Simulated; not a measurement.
## One crystal, many levels of theory: CsPbI2Br (P4/mmm)

Aim: the gap of CsPbI2Br (P4/mmm) at several levels of theory on one structure, with the time that each takes.

Program: an electronic-structure code. Level of theory: density functionals, hybrids and G0W0, plane waves, PAW. Results are calculated unless marked as measured.

## (1) Set-up

It takes space group P4/mmm (No. 123, tetragonal). Conventional cell: a = 6.375 Å, b = 6.375 Å, c = 5.962 Å, α = 90.00°, β = 90.00°, γ = 90.00°. Nearest to Cs lie 8 I at 4.36 Å and 4 Br at 4.51 Å. Nearest to Pb lie 2 Br at 2.98 Å and 4 I at 3.19 Å. Nearest to I lie 2 Pb at 3.19 Å and 4 Cs at 4.36 Å. Nearest to Br lie 2 Pb at 2.98 Å and 4 Cs at 4.51 Å. Farther neighbours and most contacts between anions are not listed.

Coordinates:

```cif
data_structure
_symmetry_space_group_name_H-M 'P4/mmm'
_symmetry_Int_Tables_number 123
_cell_length_a 6.3753
_cell_length_b 6.3753
_cell_length_c 5.9622
_cell_angle_alpha 90.000
_cell_angle_beta 90.000
_cell_angle_gamma 90.000
_cell_volume 242.33
loop_
_atom_site_label
_atom_site_type_symbol
_atom_site_symmetry_multiplicity
_atom_site_Wyckoff_symbol
_atom_site_fract_x
_atom_site_fract_y
_atom_site_fract_z
_atom_site_occupancy
Cs1 Cs 1 d 0.50000 0.50000 0.50000 1
Pb1 Pb 1 a 0.00000 0.00000 0.00000 1
I1 I 2 f 0.00000 0.50000 0.00000 1
Br1 Br 1 b 0.00000 0.00000 0.50000 1
```

The cell and positions are those that the Materials Project relaxed with its own functionals (PBE, PBE+U or r2SCAN), kept fixed. Spin-orbit coupling is left out unless a step names it.

The logs state that the PAW files were generated under PBE.

## (2) LDA on the 4×4×4 mesh

This step: DFT, LDA, plane waves, PAW; PAW set soft_1.

Input file input.yaml:

```yaml
crystal:
  lattice:
    - [6.375296, 0.0, 0.0]
    - [0.0, 6.375296, 0.0]
    - [0.0, 0.0, 5.96222]
  atoms:
    - { symbol: Cs, position: [0.5, 0.5, 0.5] }
    - { symbol: Pb, position: [0.0, 0.0, 0.0] }
    - { symbol: I, position: [0.0, 0.5, 0.0] }
    - { symbol: I, position: [0.5, 0.0, 0.0] }
    - { symbol: Br, position: [0.0, 0.0, 0.5] }
kpoints:
  mp_grid: { grid: [4, 4, 4] }
  band_path:
    path:
      - [0.0, 0.0, 0.0]
      - [0.0, 0.5, 0.0]
      - [0.5, 0.5, 0.0]
      - [0.0, 0.0, 0.5]
      - [0.0, 0.5, 0.5]
      - [0.5, 0.5, 0.5]
    npoints: 1
hamiltonian:
  xc: lda
  pseudopotentials: { kind: paw, paw: { folder: soft_1 }, xc_functional: pbe }
scf:
  occupations: { method: fixed }
  n_extra_bands: 5
output:
  eigenvalues: true
  forces: true
  stress: true
  write_density: true
  write_potential: true
  elf: true
  volumetric_format: npy
```

Run with:

```console
dft run input.yaml --threads 2 --pin off --max-ram 92160MiB --backend cuda --events-out ev --progress --plain --runs-dir out --devices 1 --max-vram 13GiB
```

Numbers of over 12 decimals in the logs are rounded to 6 here.

What it wrote:

```text
scf.n_extra_bands = 5 over 32 filled bands (N_el = 64.0): the run solves 37 bands
GPUs: using 1 of 1 available (devices: 1).
Engine: dft, x86_64-unknown-linux-gnu
Pseudopotentials: kind: paw
Pseudopotential: Cs, paw, valence charge 9, recommended cutoff 420 eV (normal), soft_1/Cs.paw
Pseudopotential: Pb, paw, valence charge 14, recommended cutoff 420 eV (normal), soft_1/Pb.paw
Pseudopotential: I, paw, valence charge 17, recommended cutoff 420 eV (normal), soft_1/I.paw
Pseudopotential: Br, paw, valence charge 7, recommended cutoff 420 eV (normal), soft_1/Br.paw
Functional definition: SPW92
  exchange = slater_x
  correlation = pw_c
device memory: the entry about to start is reckoned to put 2.6 GiB on a device that reports 56.6 GiB free (of which the cap on the GPU budget leaves the run 13.0 GiB)
GPU FFT provider: cuFFT
GPU libraries: cuBLAS 13.8.2, cuFFT 12.4.0, cuSOLVER 12.3.4
Crystal: 5 atoms, lattice volume = 242.331 Å³
Basis set: ecut = 420 eV, 4695 PW (Γ)
Bands: 37, of which v1, the nominal top of the filled ones, is band 32 counted from 1 (31 counted from 0)
Symmetry: 16 space group operations
Space group: P4/mmm (ITA 123), of the structure as read, at distance tolerance 6.2e-5 Å
k-points: 18 of 64
Non-local potential: Cs, projectors of the file, l = 0: 3, l = 1: 2, l = 2: 2, l = 3: 2
Non-local potential: Pb, projectors of the file, l = 0: 2, l = 1: 2, l = 2: 2, l = 3: 1
Non-local potential: I, projectors of the file, l = 0: 2, l = 1: 2, l = 2: 2, l = 3: 1
Non-local potential: Br, projectors of the file, l = 0: 2, l = 1: 2, l = 2: 2
PAW form: soft (Blöchl's): semilocal exchange-correlation on the pseudo side does not see the compensation charge
PAW frozen core: Cs, regenerated for the run's functional, and the local potential with it (the file was generated under x = pbe(κ = 0.804, μ = 0.219515), c = pbe(β = 0.066725))
PAW frozen core: Pb, regenerated for the run's functional, and the local potential with it (the file was generated under x = pbe(κ = 0.804, μ = 0.219515), c = pbe(β = 0.066725))
PAW frozen core: I, regenerated for the run's functional, and the local potential with it (the file was generated under x = pbe(κ = 0.804, μ = 0.219515), c = pbe(β = 0.066725))
PAW frozen core: Br, regenerated for the run's functional, and the local potential with it (the file was generated under x = pbe(κ = 0.804, μ = 0.219515), c = pbe(β = 0.066725))
PAW one-centre angular grid: Cs, 194 points (default); XC on 64 Gauss nodes
PAW one-centre angular grid: Pb, 590 points (default); XC on 64 Gauss nodes
PAW one-centre angular grid: I, 590 points (default); XC on 64 Gauss nodes
PAW one-centre angular grid: Br, 110 points (default); XC on 64 Gauss nodes
Initial density: superposition of atomic densities (chi_scale 0.1, normalization cell, long waves kept (reshape's long-wave potential 0.01 eV rms))
Initial wavefunctions: pseudopotential atomic-orbital guess
GPU buffer pool allocated for 81000 grid points (all kernels)
GPU transforms: local potential and band sums: pruned to the plane-wave sphere, on 45×45×40
Functional: x = slater, c = lda
SCF iter   1: F=—  HF=-34521.167239 eV  |F-HF|=—  |Δ(HF+E_count)|=         —  Δρ=1.89e-2  dr2=2.50e0  ethr=3.10e-3  ⟨swp⟩=5.4  Hψ=2473  notcnv=0  defer=41
preconditioner: auto → Resta (q_TF=auto, 2.185 Å⁻¹)  ε∞=3.3  [insulator: Δε(μ)=1.323 eV  Ē_g=8.640 eV  n_scr=32 (ndim 8)  ℏωp=13.1 eV  f_vac=0.067  ε∞_Penn≈3.3]
SCF iter   2: F=—  HF=-34520.315095 eV  |F-HF|=—  |Δ(HF+E_count)|=   8.52e-1  Δρ=9.27e-3  dr2=8.38e-1  ethr=3.10e-3  ⟨swp⟩=2.9  Hψ=1009  notcnv=0  defer=38
SCF iter   3: F=—  HF=-34519.904907 eV  |F-HF|=—  |Δ(HF+E_count)|=   4.10e-1  Δρ=2.48e-3  dr2=3.94e-2  ethr=1.31e-3  ⟨swp⟩=4.0  Hψ=1373  notcnv=0  defer=51
SCF iter   4: F=—  HF=-34519.886506 eV  |F-HF|=—  |Δ(HF+E_count)|=   1.84e-2  Δρ=1.02e-3  dr2=4.80e-3  ethr=6.16e-5  ⟨swp⟩=3.2  Hψ=1434  notcnv=0  defer=54
SCF iter   5: F=—  HF=-34519.885234 eV  |F-HF|=—  |Δ(HF+E_count)|=   1.27e-3  Δρ=2.32e-4  dr2=2.60e-4  ethr=7.49e-6  ⟨swp⟩=2.4  Hψ=1303  notcnv=0  defer=54
SCF iter   6: F=—  HF=-34519.885272 eV  |F-HF|=—  |Δ(HF+E_count)|=   3.87e-5  Δρ=6.68e-5  dr2=1.72e-5  ethr=4.06e-7  ⟨swp⟩=2.0  Hψ=932  notcnv=0  defer=53
SCF iter   7: F=—  HF=-34519.885387 eV  |F-HF|=—  |Δ(HF+E_count)|=   1.15e-4  Δρ=1.95e-5  dr2=1.13e-6  ethr=2.68e-8  ⟨swp⟩=2.2  Hψ=939  notcnv=0  defer=52
SCF iter   8: F=-34519.885388 eV  HF=-34519.885388 eV  |F-HF|=1.09e-8  |Δ(HF+E_count)|=   6.08e-7  Δρ=5.04e-6  dr2=4.45e-8  ethr=1.56e-10  ⟨swp⟩=21.3  Hψ=7118  notcnv=0
SCF 1 converged in 8 iterations: F = -34519.885388 eV  dr2 = 4.45e-8
[...]
device memory: the entry about to start is reckoned to put 1.7 GiB on a device that reports 56.6 GiB free (of which the cap on the GPU budget leaves the run 13.0 GiB)
NSCF: frozen V_eff on 6 k-points
SCF converged after 8 iterations
Free energy (F): -34519.885388 eV
Harris-Foulkes:  -34519.885388 eV  (|F-HF|=1.09e-8)
Internal energy: -34519.885388 eV  (E = F + TS)
E sigma→0 (E₀):  -34519.885388 eV
Fermi energy:    3.335878 eV
--- Per-component energies (eV) ---
  E_band       = -1044.947251
  E_kinetic    = 885.483006
  E_local      = -7402.805672  (includes V_loc(G=0)·N_el)
  E_nonlocal   = 630.830284
  E_hartree    = 3198.498723
  E_xc         = -791.458832
  E_vxc        = -607.690609  (∫ρ·V_xc dr)
  E_paw        = -26464.787206  (= ΣΔE_a)
  E_vpaw       = -947.746830  (= ΣTr[D̂ρ^β])
  E_aug_tail   = -0.004918  (compensation charges beyond the density's cutoff)
  E_ewald      = -4577.602600
  E_core_change = 1.961828  (= ΣΔE_core)
  E_smearing   = -0.000000  (= −TS)
  E_closure    = -0.000000  (closes the sum)
  Σ components = -34519.885388   (vs F -34519.885388, Δ=0.00e0)
--- Forces (eV/Å), atoms counted from 1 ---
  atom   1  Cs    -0.00000000    -0.00000000    -0.00000000
  atom   2  Pb     0.00000000    -0.00000000    -0.00000000
  atom   3  I      0.00000000     0.00000000     0.00000000
  atom   4  I      0.00000000    -0.00000000    -0.00000000
  atom   5  Br    -0.00000000    -0.00000000    -0.00000000
  max |Σ_I F_I| component: 3.75e-29 eV/Å
--- Stress (GPa, compression-positive) ---
       -1.649553       0.000000       0.000000
        0.000000      -1.649553       0.000000
        0.000000       0.000000      -1.840943
  P = ⅓ Tr σ = -1.7133 GPa (-17.133 kbar)
--- Band table (eV; the first three rows and the last of 18) ---
  k-point 0: bands = [... 28 lower, 2.0873, 2.1040, 2.1268, 2.1268, 6.2107, 7.2072, 7.6101, 7.8586, ... 1 higher]
  k-point 1: bands = [... 28 lower, 1.9540, 1.9929, 2.0823, 2.0823, 6.8542, 7.3962, 7.6592, 8.0865, ... 1 higher]
  k-point 2: bands = [... 28 lower, 1.8905, 2.0401, 2.0401, 2.2048, 5.7773, 8.0019, 8.0121, 8.4346, ... 1 higher]
  k-point 17: bands = [... 28 lower, 2.4111, 2.4111, 2.5551, 3.3359, 4.6962, 4.6962, 4.8505, 7.2915, ... 1 higher]
```

It took 9.1 s on 1 × NVIDIA H100 80GB HBM3 (shared by 6 runs) with 2 threads of AMD EPYC 7R13 (Zen 3), shared host; peak memory 1 GiB; 8.1 s of CPU time.

The column dr2 measures how far the density is from self-consistency, as an energy; F and HF (Harris–Foulkes) agree once it is small.

This step gave:

```
pressure             : -1.713 GPa
gap                  : 1.360 eV
valence top at       : A
conduction bottom at : A
least direct gap     : 1.360 eV
```

Over mesh and listed points the gap is 1.360 eV, direct, at k = (0.500, 0.500, 0.500).

## (3) PBEsol on the 4×4×4 mesh

This step: DFT, PBEsol, plane waves, PAW; PAW set soft_1.

input.yaml, as its differences from that of step 2:

```diff
@@ -23,3 +23,3 @@
 hamiltonian:
-  xc: lda
+  xc: pbesol
   pseudopotentials: { kind: paw, paw: { folder: soft_1 }, xc_functional: pbe }
@@ -32,5 +32 @@
   stress: true
-  write_density: true
-  write_potential: true
-  elf: true
-  volumetric_format: npy
```

What it wrote:

```text
[...]
GPUs: using 1 of 1 available (devices: 1).
[...]
GPU FFT provider: cuFFT
GPU libraries: cuBLAS 13.8.2, cuFFT 12.4.0, cuSOLVER 12.3.4
Crystal: 5 atoms, lattice volume = 242.331 Å³
Basis set: ecut = 420 eV, 4695 PW (Γ), exchange–correlation on 90×90×80 points (8 copies of the dense FFT grid, shifted against one another)
Bands: 37, of which v1, the nominal top of the filled ones, is band 32 counted from 1 (31 counted from 0)
Symmetry: 16 space group operations
[...]
k-points: 18 of 64
[...]
GPU buffer pool allocated for 81000 grid points (all kernels)
[...]
SCF iter   1: F=—  HF=-34950.843879 eV  |F-HF|=—  |Δ(HF+E_count)|=         —  Δρ=1.92e-2  dr2=2.50e0  ethr=3.10e-3  ⟨swp⟩=5.4  Hψ=2436  notcnv=0  defer=40
[...]
SCF iter   9: F=-34949.608920 eV  HF=-34949.608920 eV  |F-HF|=3.39e-8  |Δ(HF+E_count)|=   1.52e-7  Δρ=1.88e-6  dr2=1.63e-8  ethr=1.56e-10  ⟨swp⟩=15.9  Hψ=3787  notcnv=0
SCF 1 converged in 9 iterations: F = -34949.608920 eV  dr2 = 1.63e-8
[...]
NSCF: frozen V_eff on 6 k-points
SCF converged after 9 iterations
Free energy (F): -34949.608920 eV
[...]
Internal energy: -34949.608920 eV  (E = F + TS)
E sigma→0 (E₀):  -34949.608920 eV
Fermi energy:    3.566255 eV
[...]
--- Stress (GPa, compression-positive) ---
       -0.754651       0.000000       0.000000
        0.000000      -0.754651       0.000000
        0.000000       0.000000      -0.882299
  P = ⅓ Tr σ = -0.7972 GPa (-7.972 kbar)
--- Band table (eV; the first three rows and the last of 18) ---
  k-point 0: bands = [... 28 lower, 2.2635, 2.2779, 2.3040, 2.3040, 6.6197, 7.5503, 7.9669, 8.1321, ... 1 higher]
  k-point 1: bands = [... 28 lower, 2.1452, 2.1734, 2.2605, 2.2605, 7.2428, 7.6773, 7.9987, 8.3590, ... 1 higher]
  k-point 2: bands = [... 28 lower, 2.0765, 2.2197, 2.2197, 2.4100, 6.0506, 8.3368, 8.4102, 8.7067, ... 1 higher]
  k-point 17: bands = [... 28 lower, 2.5839, 2.5839, 2.7264, 3.5663, 4.9581, 4.9581, 5.1268, 7.6742, ... 1 higher]
```

The job ended after 6 s (1 × NVIDIA H100 80GB HBM3 (shared by 6 runs) with 2 threads; peak memory 0.99 GiB; 8.2 s of CPU time).

Numbers from this step:

```
pressure             : -0.7972 GPa
gap                  : 1.392 eV
valence top at       : A
conduction bottom at : A
least direct gap     : 1.392 eV
```

Over mesh and listed points the gap is 1.392 eV, direct, at k = (0.500, 0.500, 0.500). PBEsol against LDA: 1.392 − 1.360 = +0.032 eV, with the same mesh, files and cutoff, and both edges at the same k points.

## (4) PBE on the 4×4×4 mesh

Levels along a band path and on the mesh show where this functional puts the band edges.

This step: DFT, PBE, plane waves, PAW; PAW set soft_1.

Input file input.yaml:

```yaml
crystal:
  lattice:
    - [6.375296, 0.0, 0.0]
    - [0.0, 6.375296, 0.0]
    - [0.0, 0.0, 5.96222]
  atoms:
    - { symbol: Cs, position: [0.5, 0.5, 0.5] }
    - { symbol: Pb, position: [0.0, 0.0, 0.0] }
    - { symbol: I, position: [0.0, 0.5, 0.0] }
    - { symbol: I, position: [0.5, 0.0, 0.0] }
    - { symbol: Br, position: [0.0, 0.0, 0.5] }
kpoints:
  mp_grid: { grid: [4, 4, 4] }
  band_path:
    path:
      - [[0.0, 0.0, 0.0], [0.0, 0.5, 0.0], [0.5, 0.5, 0.0], [0.0, 0.0, 0.0], [0.0, 0.0, 0.5], [0.0, 0.5, 0.5], [0.5, 0.5, 0.5], [0.0, 0.0, 0.5]]
      - [[0.0, 0.5, 0.0], [0.0, 0.5, 0.5]]
      - [[0.5, 0.5, 0.0], [0.5, 0.5, 0.5]]
    npoints: 10
hamiltonian:
  xc: pbe
  pseudopotentials: { kind: paw, paw: { folder: soft_1 } }
scf:
  occupations: { method: fermi_dirac, width: 0.02 }
  n_extra_bands: 5
output:
  eigenvalues: true
  forces: true
  stress: true
  write_density: true
  write_potential: true
  elf: true
  volumetric_format: npy
```

What it wrote:

```text
[...]
GPUs: using 1 of 1 available (devices: 1).
[...]
GPU FFT provider: cuFFT
GPU libraries: cuBLAS 13.8.2, cuFFT 12.4.0, cuSOLVER 12.3.4
Crystal: 5 atoms, lattice volume = 242.331 Å³
Basis set: ecut = 420 eV, 4695 PW (Γ), exchange–correlation on 90×90×80 points (8 copies of the dense FFT grid, shifted against one another)
[...]
k-point 0: bands = [... 28 lower, 2.3743, 2.3880, 2.4144, 2.4144, 6.8354, 7.7221, 8.1263, 8.3196, ... 1 higher]
  k-point 1: bands = [... 28 lower, 2.2603, 2.2860, 2.3719, 2.3719, 7.4548, 7.8590, 8.1635, 8.5445, ... 1 higher]
  k-point 2: bands = [... 28 lower, 2.1912, 2.3319, 2.3319, 2.5231, 6.2434, 8.5647, 8.5771, 8.8794, ... 1 higher]
  k-point 17: bands = [... 28 lower, 2.6859, 2.6859, 2.8301, 3.6904, 5.1606, 5.1606, 5.3402, 7.8631, ... 1 higher]
[key lines of the parts left out:]
SCF converged after 8 iterations
Free energy (F): -35394.494225 eV
Fermi energy:    4.418566 eV
P = ⅓ Tr σ = 0.3397 GPa (3.397 kbar)
```

Elapsed: 11 s, on 1 × NVIDIA H100 80GB HBM3 (shared by 6 runs) with 2 threads; peak memory 1.1 GiB.

Numbers from this step:

- pressure: 0.3397 GPa
- gap: 1.470 eV
- valence top at: A
- conduction bottom at: A
- least direct gap: 1.470 eV

Over mesh and path the gap is 1.470 eV, direct, at k = (0.500, 0.500, 0.500). PBE against PBEsol: 1.470 − 1.392 = +0.078 eV, with the same mesh, files and cutoff, and both edges at the same k points.

## (5) PBE+SOC on the 4×4×4 mesh

This run has two-component orbitals with spin-orbit coupling.

This step: DFT, PBE with spin-orbit coupling, plane waves, PAW; PAW set soft_1.

Input file input.yaml:

```yaml
crystal:
  lattice:
    - [6.375296, 0.0, 0.0]
    - [0.0, 6.375296, 0.0]
    - [0.0, 0.0, 5.96222]
  atoms:
    - { symbol: Cs, position: [0.5, 0.5, 0.5] }
    - { symbol: Pb, position: [0.0, 0.0, 0.0] }
    - { symbol: I, position: [0.0, 0.5, 0.0] }
    - { symbol: I, position: [0.5, 0.0, 0.0] }
    - { symbol: Br, position: [0.0, 0.0, 0.5] }
kpoints:
  mp_grid: { grid: [4, 4, 4] }
  band_path:
    path:
      - [0.0, 0.0, 0.0]
      - [0.0, 0.5, 0.0]
      - [0.5, 0.5, 0.0]
      - [0.0, 0.0, 0.5]
      - [0.0, 0.5, 0.5]
      - [0.5, 0.5, 0.5]
    npoints: 1
hamiltonian:
  xc: pbe
  pseudopotentials: { kind: paw_fr, paw: { folder: soft_1 } }
scf:
  occupations: { method: fixed }
  n_extra_bands: 10
magnetization:
  noncollinear: true
  spin_orbit: true
output:
  eigenvalues: true
  forces: true
  stress: true
```

What it wrote:

```text
[...]
GPUs: using 1 of 1 available (devices: 1).
[...]
non-collinear run that drives no moment, with spin-orbit: no starting moment large enough to seed its density (crystal.atoms[].spin), no starting occupations that ask for one, no magnetisation constraint and no magnetic field, so the semilocal B_xc is pinned to zero
[...]
k-point 0: bands = [... 60 lower, 2.6678, 2.6678, 2.7032, 2.7032, 6.8190, 6.8190, 7.7009, 7.7009, ... 6 higher]
  k-point 1: bands = [... 60 lower, 2.5480, 2.5480, 2.6451, 2.6451, 7.3282, 7.3282, 7.4498, 7.4498, ... 6 higher]
  k-point 2: bands = [... 60 lower, 2.5887, 2.5887, 2.5950, 2.5950, 5.9958, 5.9958, 8.4209, 8.4209, ... 6 higher]
  k-point 17: bands = [... 60 lower, 3.0047, 3.0047, 3.8280, 3.8280, 4.1055, 4.1055, 5.6406, 5.6406, ... 6 higher]
[key lines of the parts left out:]
SCF converged after 9 iterations
Magnetization: |M| = 0.0000 μB,  M = (+0.0000, +0.0000, +0.0000) μB
Free energy (F): -35443.742820 eV
Fermi energy:    3.828047 eV
P = ⅓ Tr σ = 0.3180 GPa (3.180 kbar)
```

It took 10 s on 1 × NVIDIA H100 80GB HBM3 (shared by 6 runs) with 2 threads; peak memory 1.1 GiB.

This step gave:

```yaml
pressure: 0.3180 GPa
gap: 0.2775 eV
valence_top_at: A
conduction_bottom_at: A
least_direct_gap: 0.2775 eV
```

Over mesh and listed points the gap is 0.277 eV, direct, at k = (0.500, 0.500, 0.500). PBE+SOC against PBE: 0.277 − 1.470 = −1.193 eV. The runs also differ in occupations, so how much of this comes from spin-orbit coupling alone is not known. The spin-orbit run sees mesh and listed points alone, so its gap is an upper bound: the coupling can move an edge off these points, and the change over the zone, its sign included where it is small, is not known. The order of the bands was not checked, so with a gap cut this far they may have crossed.

## (6) r2SCAN on the 4×4×4 mesh

r2SCAN is a meta-GGA: it depends on the kinetic-energy density as well as on the density and its gradient.

This step: DFT, r2SCAN, plane waves, PAW; PAW set soft_1.

input.yaml, the sections that differ from step 5:

```yaml
hamiltonian:
  xc: r2scan
  pseudopotentials: { kind: paw, paw: { folder: soft_1 } }
scf:
  occupations: { method: fixed }
  n_extra_bands: 5
output:
  eigenvalues: true
  forces: true
  stress: true
  write_density: true
  write_potential: true
  elf: true
  volumetric_format: npy
# crystal, kpoints: as in step 5
# magnetization: removed
```

What it wrote:

```text
[...]
GPUs: using 1 of 1 available (devices: 1).
[...]
GPU FFT provider: cuFFT
GPU libraries: cuBLAS 13.8.2, cuFFT 12.4.0, cuSOLVER 12.3.4
Crystal: 5 atoms, lattice volume = 242.331 Å³
Basis set: ecut = 500 eV, 6153 PW (Γ), exchange–correlation on 192×192×180 points (64 copies of the dense FFT grid, shifted against one another)
[...]
k-point 0: bands = [... 28 lower, 2.0262, 2.0428, 2.0701, 2.0701, 7.1062, 7.8459, 8.2983, 8.5011, ... 1 higher]
  k-point 1: bands = [... 28 lower, 1.9208, 1.9416, 2.0295, 2.0295, 7.7261, 8.0304, 8.3029, 8.7352, ... 1 higher]
  k-point 2: bands = [... 28 lower, 1.8470, 1.9910, 1.9910, 2.1978, 6.3817, 8.7603, 8.8458, 9.0643, ... 1 higher]
  k-point 17: bands = [... 28 lower, 2.3387, 2.3387, 2.5001, 3.4671, 5.2618, 5.2618, 5.4738, 8.1592, ... 1 higher]
[key lines of the parts left out:]
SCF converged after 8 iterations
Free energy (F): -35464.387969 eV
Fermi energy:    3.467112 eV
P = ⅓ Tr σ = -0.1593 GPa (-1.593 kbar)
```

Run time: 11 s. Hardware: 1 × NVIDIA H100 80GB HBM3 (shared by 6 runs) with 2 threads; peak memory 1.3 GiB; 8.7 s of CPU time.

This step gave:

| Item | Value |
| --- | --- |
| pressure | -0.1593 GPa |
| gap | 1.795 eV |
| valence top at | A |
| conduction bottom at | A |
| least direct gap | 1.795 eV |

Over mesh and listed points the gap is 1.795 eV, direct, at k = (0.500, 0.500, 0.500). r2SCAN against PBE: 1.795 − 1.470 = +0.325 eV. The runs also differ in plane-wave cutoff (420 eV and 500 eV), so how much of this comes from the functional alone is not known.

(Continued in part 2 of 2.)

[Paths, hosts, dates, memory and timing lines, banners, echoed tables and standing remarks are left out of the program output.]

[Logs are printed without paths, hosts, clocks, repeated set-up lines and the standing remarks that a program may print on its own settings, such as how far it seeks lower states.]

[Runs of the session that timed out or met a known fault of the program may be left out.]

[Cells called generated may have been cut or substituted from an entry of the Crystallography Open Database or the Materials Project.]

[Hosts, paths, dates, database ids (printed as entryN), source tags and the programs' standing remarks are cut or masked in the printed files.]

[Where an RPA ε∞ is given, it is that of the G0W0 mesh and is not shown converged in it. Names of k-points follow the symmetry that the program found, which can be lower than the space group named. Band edges on a path are those of the sampled points; other points can move an edge, and change direct to indirect where valleys lie close.]

[Hybrid gaps are those of their k-mesh and are not shown converged in it.]
